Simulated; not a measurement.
# Direct or indirect: WSO sheet (P3m1)

```
W S O
1.0
     3.00542    0.00000    0.00000
     1.50271    2.60277    0.00000
     0.00000    0.00000   29.46999
W S O
1 1 1
Direct
  0.33333 0.33333 0.32969
  0.00000 0.00000 0.27421
  0.00000 0.00000 0.36925
```

Method: PBE, independent particles, without spin-orbit coupling, line width 0.15 eV (Gaussian). The band structure gives a fundamental gap of 1.55 eV. The spectrum of vertical transitions near the edge:

```tsv
E (eV)	absorbance (%), E ∥ xy
1.08	0.00
1.20	0.00
1.32	0.00
1.44	0.00
1.56	0.00
1.68	0.00
1.80	0.00
1.92	0.00
2.04	0.04
2.16	0.67
2.28	3.37
2.40	7.50
2.52	10.42
2.64	11.56
2.76	12.05
2.88	12.65
3.00	13.03
3.12	13.78
3.24	14.99
3.36	14.77
3.48	12.41
3.60	10.15
```

(1) Is the gap direct or indirect, and about where do vertical transitions set in?

## Answers

(1) Indirect, by the band path, whose least direct gap is 2.33 eV. The curves fit this: they stay near zero above 1.55 eV and rise only from about 2.3 eV, though a forbidden direct transition would look alike. Lines are broadened by 0.15 eV, which spreads the edge, and phonons, which would give weak absorption from the fundamental gap up, are left out.

Note: cells built here by substitution need not match a known phase.

What the underlying runs cost (PBE, WSO, 3 atoms, cutoff 420 eV), all on 4 threads of AMD EPYC 9R45 (Zen 5), shared host:

| run | k-mesh | dense mesh | wall time |
| --- | --- | --- | --- |
| cell relaxation | 11×11×1 | – | 4.9 s |
| SCF and bands | 10×10×1 | – | 1.7 s |
| SCF and optical response | 10×10×1 | 18×18×1 | 8.4 s |

[Logs are printed without paths, hosts, clocks, repeated set-up lines and the standing remarks that a program may print on its own settings, such as how far it seeks lower states.]
